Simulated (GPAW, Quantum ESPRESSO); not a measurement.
# Core-hole calculation of the Mn K edge in MnO2 (P-3m1), part 4 of 4

What does one-electron theory with a core hole give for the Mn K edge of MnO2 (P-3m1)?

Quantum ESPRESSO 7.5; X-ray absorption near-edge structure, plane-wave PAW LDA+U, one-electron final states by a Lanczos continued fraction.

So far. Step 8 (Spectrum with FCH, Mn atom 1): Main maxima below 30 eV (height): 18.3 eV (3.14), 20.6 eV (3.91) and 25.8 eV (1.64). A K edge sees empty p states. The first eV above the zero hold little dipole weight, as the lowest empty bands are of d character; the main edge, of 4p character, rises through 0.6 near 11 eV above the zero.

### Step 11. Supercell with XCH, Mn atom 1

Level of this step: plane-wave PAW DFT, LDA+U, scalar-relativistic, self-consistent field (Quantum ESPRESSO).

The holes are 5.4 Å apart. The excited electron is kept in the cell, where it fills the lowest empty states and screens the hole.

Changed against the first core-hole run: core hole to XCH.

scf.in reads:

```
&control
   calculation='scf', prefix='x', pseudo_dir='../pp', outdir='tmp', tprnfor=.true.
/
&system
   ibrav=0, nat=12, ntyp=3, nbnd=56
   ecutwfc=57, ecutrho=370
   occupations='smearing', smearing='gaussian', degauss=0.003
   nspin=2
   starting_magnetization(1)=0.50
   starting_magnetization(2)=0.57
/
&electrons
   conv_thr=1.2e-07, electron_maxstep=120
   mixing_beta=0.3, mixing_mode='local-TF'
/
ATOMIC_SPECIES
Mn0 1.0 Mn.lda-nx-kjpaw-1sch.UPF
Mn 1.0 Mn.lda-nx-kjpaw.UPF
O 1.0 O.lda-n-kjpaw.UPF
CELL_PARAMETERS angstrom
  -1.42828909 -2.47386927 -4.60137406
  1.42828909 2.47386927 -4.60137406
  5.71315636 0.00000000 0.00000000
ATOMIC_POSITIONS crystal
Mn0  0.75000000 0.75000000 0.00000000
Mn   0.25000000 0.25000000 0.00000000
Mn   0.75000000 0.75000000 0.50000000
Mn   0.25000000 0.25000000 0.50000000
O    0.31352038 0.98018705 0.83333333
O    0.81352038 0.48018705 0.83333333
O    0.31352038 0.98018705 0.33333333
O    0.81352038 0.48018705 0.33333333
O    0.68647962 0.01981295 0.16666667
O    0.18647962 0.51981295 0.16666667
O    0.68647962 0.01981295 0.66666667
O    0.18647962 0.51981295 0.66666667
K_POINTS automatic
4 4 4 0 0 0
HUBBARD (ortho-atomic)
U Mn0-3d 4
U Mn-3d 4
```

Run with:

```bash
> OMP_NUM_THREADS=1 mpirun --oversubscribe --bind-to none -np 4 pw.x -nk 4 -in scf.in > scf.out
```

The program printed:

```text
     [... banner and references ...]
[banner, memory and clock lines left out]
using ibrav=0 with symmetry is DISCOURAGED, use correct ibrav instead

     G-vector sticks info

     bravais-lattice index     =            0
     lattice parameter (alat)  =      10.2347  a.u.
     unit-cell volume          =     877.7422 (a.u.)^3
     number of atoms/cell      =           12
     number of atomic types    =            3
     number of electrons       =        77.00
     number of Kohn-Sham states=           56
     kinetic-energy cutoff     =      57.0000  Ry
     charge density cutoff     =     370.0000  Ry
     scf convergence threshold =      1.2E-07
     mixing beta               =       0.3000
     number of iterations used =            8  local-TF  mixing
     Exchange-correlation= SLA  PZ   NOGX NOGC
                           (   1   1   0   0   0   0   0)
     Hubbard projectors: ortho-atomic
     Hubbard parameters of DFT+U (Dudarev formulation) in eV:
     U(Mn0-3d) =  4.0000
     U(Mn-3d) =  4.0000

     Internal variables: lda_plus_u =T, lda_plus_u_kind = 0

     Internal variables: orbital_resolved =F, hub_pot_fix =F, apply_U = F

     celldm(1)=  10.234691  celldm(2)=   0.000000  celldm(3)=   0.000000
     celldm(4)=   0.000000  celldm(5)=   0.000000  celldm(6)=   0.000000

     crystal axes: (cart. coord. in units of alat)
               a(1) = (  -0.263718  -0.456773  -0.849594 )
               a(2) = (   0.263718   0.456773  -0.849594 )
               a(3) = (   1.054873   0.000000   0.000000 )

     reciprocal axes: (cart. coord. in units 2 pi/alat)
[...]
-0.3901  -0.0318   0.3233   0.4758   0.6463   0.6667   0.8197   0.8257
     1.0674   1.1951   1.1973   1.8178   2.0473   2.2489   2.2632   2.6574
     2.7399   2.7976   3.0470   3.1435   3.2640   3.4791   3.9281   3.9381
     4.0133   4.3006   4.3011   4.6125   6.3513   6.3623   7.4228   7.7237
     7.7669   8.0376   8.1255   8.1442  12.5006  15.6565  16.2331  16.2378

     [... bands of 47 further k-points ...]

     the Fermi energy is     6.0687 ev

!    total energy              =    -803.10470248 Ry
     total all-electron energy =     -9967.252952 Ry
     estimated scf accuracy    <       0.00000004 Ry
     smearing contrib. (-TS)   =      -0.00023232 Ry
     internal energy E=F+TS    =    -803.10447016 Ry

     The total energy is F=E-TS. E is the sum of the following terms:
     one-electron contribution =    -132.31148521 Ry
     hartree contribution      =     127.74952527 Ry
     xc contribution           =    -163.66996281 Ry
     ewald contribution        =    -283.24258154 Ry
     Hubbard energy            =       0.69156986 Ry
     one-center paw contrib.   =    -352.32153574 Ry

     total magnetization       =    13.00 Bohr mag/cell
     absolute magnetization    =    13.78 Bohr mag/cell

     convergence has been achieved in  53 iterations

     negative rho (up, down):  0.000E+00 4.000E-01

     Forces acting on atoms (cartesian axes, Ry/au):

     atom    1 type  1   force =     0.00000000   -0.00000000    0.00000000
     atom    2 type  2   force =     0.00000000   -0.00000000    0.00000000
     atom    3 type  2   force =    -0.00000000    0.00000000   -0.00000000
[...]
atom   11 type  3   force =    -0.02254283    0.01301511   -0.00564742
     atom   12 type  3   force =     0.00001709   -0.00000987    0.00759149

     Total force =     0.070460     Total SCF correction =     0.000035

     XML data file, charge density, pseudopotentials, collected wavefunctions
```

The job ended after 9.6 min (4 MPI ranks of Arm Neoverse V1, shared host; peak memory 0.35 GiB; 39 min of CPU time).

Energy with the hole: -135611.385 eV, cores included.

### Step 12. Excitation energy, Mn atom 1

With the excited electron kept in the cell the system stays neutral, and the energy difference is an excitation energy by itself. In a small cell that electron takes up a good share of the lowest empty band, or all of one, which shifts the value from the true onset.

The total-energy difference is 6548.36 eV. With the free-atom term of -25.71 eV for this edge, the photon energy is 6522.65 eV.

### Step 13. With and without the hole

Both curves are counted from their own zero, so only the shift of weight within the empty states shows.

| E (eV) | no hole | FCH |
| --- | --- | --- |
| -2.0 | 0.03 | 0.02 |
| -1.0 | 0.04 | 0.03 |
| 0.0 | 0.06 | 0.04 |
| 1.0 | 0.11 | 0.06 |
| 2.0 | 0.10 | 0.10 |
| 3.0 | 0.08 | 0.11 |
| 4.0 | 0.06 | 0.09 |
| 5.0 | 0.07 | 0.07 |
| 6.0 | 0.09 | 0.07 |
| 7.0 | 0.14 | 0.09 |
| 8.0 | 0.26 | 0.13 |
| 9.0 | 0.50 | 0.23 |
| 10.0 | 0.80 | 0.46 |
| 11.0 | 0.85 | 0.91 |
| 12.0 | 0.86 | 1.14 |
| 13.0 | 0.97 | 1.14 |
| 14.0 | 1.11 | 1.25 |
| 15.0 | 1.78 | 1.41 |
| 16.0 | 2.35 | 1.91 |
| 17.0 | 2.55 | 2.82 |
| 18.0 | 2.46 | 3.10 |
| 19.0 | 3.15 | 2.98 |
| 20.0 | 3.02 | 3.62 |
| 21.0 | 2.26 | 3.47 |
| 22.0 | 2.03 | 2.12 |
| 23.0 | 1.47 | 2.04 |
| 24.0 | 1.60 | 1.56 |
| 25.0 | 1.57 | 1.49 |
| 26.0 | 1.25 | 1.63 |
| 27.0 | 1.18 | 1.42 |
| 28.0 | 1.10 | 1.16 |
| 29.0 | 1.15 | 1.25 |
| 30.0 | 1.41 | 1.21 |
| 31.0 | 1.67 | 1.34 |
| 32.0 | 1.95 | 1.77 |

With each curve scaled to its own mean, the area from −2 to 6 eV with the hole is 0.5 against 0.6, and the centre of weight from −1 to 20 eV moves by +0.4 eV (first and strongest maxima below 20 eV: 16.6 eV (2.59) and 19.5 eV (3.40) without the hole, 18.3 eV (3.14) with it); the shape changes all the same, by 23 % r.m.s. The hole also narrows the gap from 1.8 to 0.4 eV by pulling down the level that sets the zero, so features seem to sit higher above it.

### Step 14. Runs not followed above

These runs aren't followed: redraws of a spectrum that repeat one shown, runs with a planted fault or a state judged unsound, or a program's part that gave no sound spectrum.

| program | step | status |
| --- | --- | --- |
| GPAW | ground state | converged |
| GPAW | no core hole | converged |
| GPAW | supercell ground state | converged |
| GPAW | spectrum with FCH | converged |
| GPAW | edge energy | converged |

### Step 15. What came out

| Property | Result |
| --- | --- |
| absorber and edge | Mn K, atom 1 of the ground-state input (counted from 1) |
| surroundings | 6 O at 1.90 Å (distorted octahedral, site symmetry -3m) |
| highest intensity below 24 eV | 20.6 eV above the zero, height 3.91 |
| photon energy of the zero, with the added terms | 6522.2 eV (raw 6547.9 eV; LDA puts this hole about 15 eV below PBE, itself good to a few eV) |

The Mn K edge of atom 1, with 6 O at 1.90 Å (distorted octahedral, site symmetry -3m), has its highest intensity of the first 24 eV at 20.6 eV above the zero, near 6543 eV in photon energy (LDA puts this hole about 15 eV below PBE, itself good to a few eV), 3.9 times the mean level of the first 20 eV (Lorentzian half width 0.58 eV). With each curve scaled to its own mean, the area from −2 to 6 eV with the hole is 0.5 against 0.6, and the centre of weight from −1 to 20 eV moves by +0.4 eV (first and strongest maxima below 20 eV: 16.6 eV (2.59) and 19.5 eV (3.40) without the hole, 18.3 eV (3.14) with it); the shape changes all the same, by 23 % r.m.s. The hole also narrows the gap from 1.8 to 0.4 eV by pulling down the level that sets the zero, so features seem to sit higher above it. The quadrupole part peaks at 0.7 eV with 3.0 % of the dipole spectrum's mean level. The neutral-cell energy lies +0.5 eV from the charged-cell zero, a gap made of the charged-cell error and of where the added electron settles. At the Mn K edge of atom 1 polarisation matters most near 20.0 eV, where the curves differ by 2.8 on this scale. The same cell was also set up in GPAW; that part failed, was judged unsound or used a data set known to give false states; its runs are listed without their results. Quadrupole 1s→3d transitions, which feed the pre-edge, are not in the dipole spectrum. The spins start ferromagnetically in a simple order, which needn't be the measured one; gap and edge can depend on it. The holes are only 5.4 Å apart, so the shape is probably not converged with cell size; no larger cell was run here. Lifetime broadening is put in by hand, and intensities beyond about 20 eV depend on it and on the partial waves. The structure is a computed Materials Project entry and may be a hypothetical form.

[Banner, clock and machine lines of the logs are left out without a mark of their own.]

[Logs are printed without paths, hosts, clocks, repeated set-up lines and the standing remarks that a program may print on its own settings, such as how far it seeks lower states.]

[Hosts, paths, dates, database ids (printed as entryN), source tags and the programs' standing remarks are cut or masked in the printed files.]

[Lists of maxima count a maximum above −3 eV only where it reaches 4 % of the highest in the window and stands out from its surroundings by 2 % of it (1.5 % where it reaches 55 %); shoulders and weaker maxima are passed over, and of the rest the first, up to two pre-edge ones and the few strongest are named.]
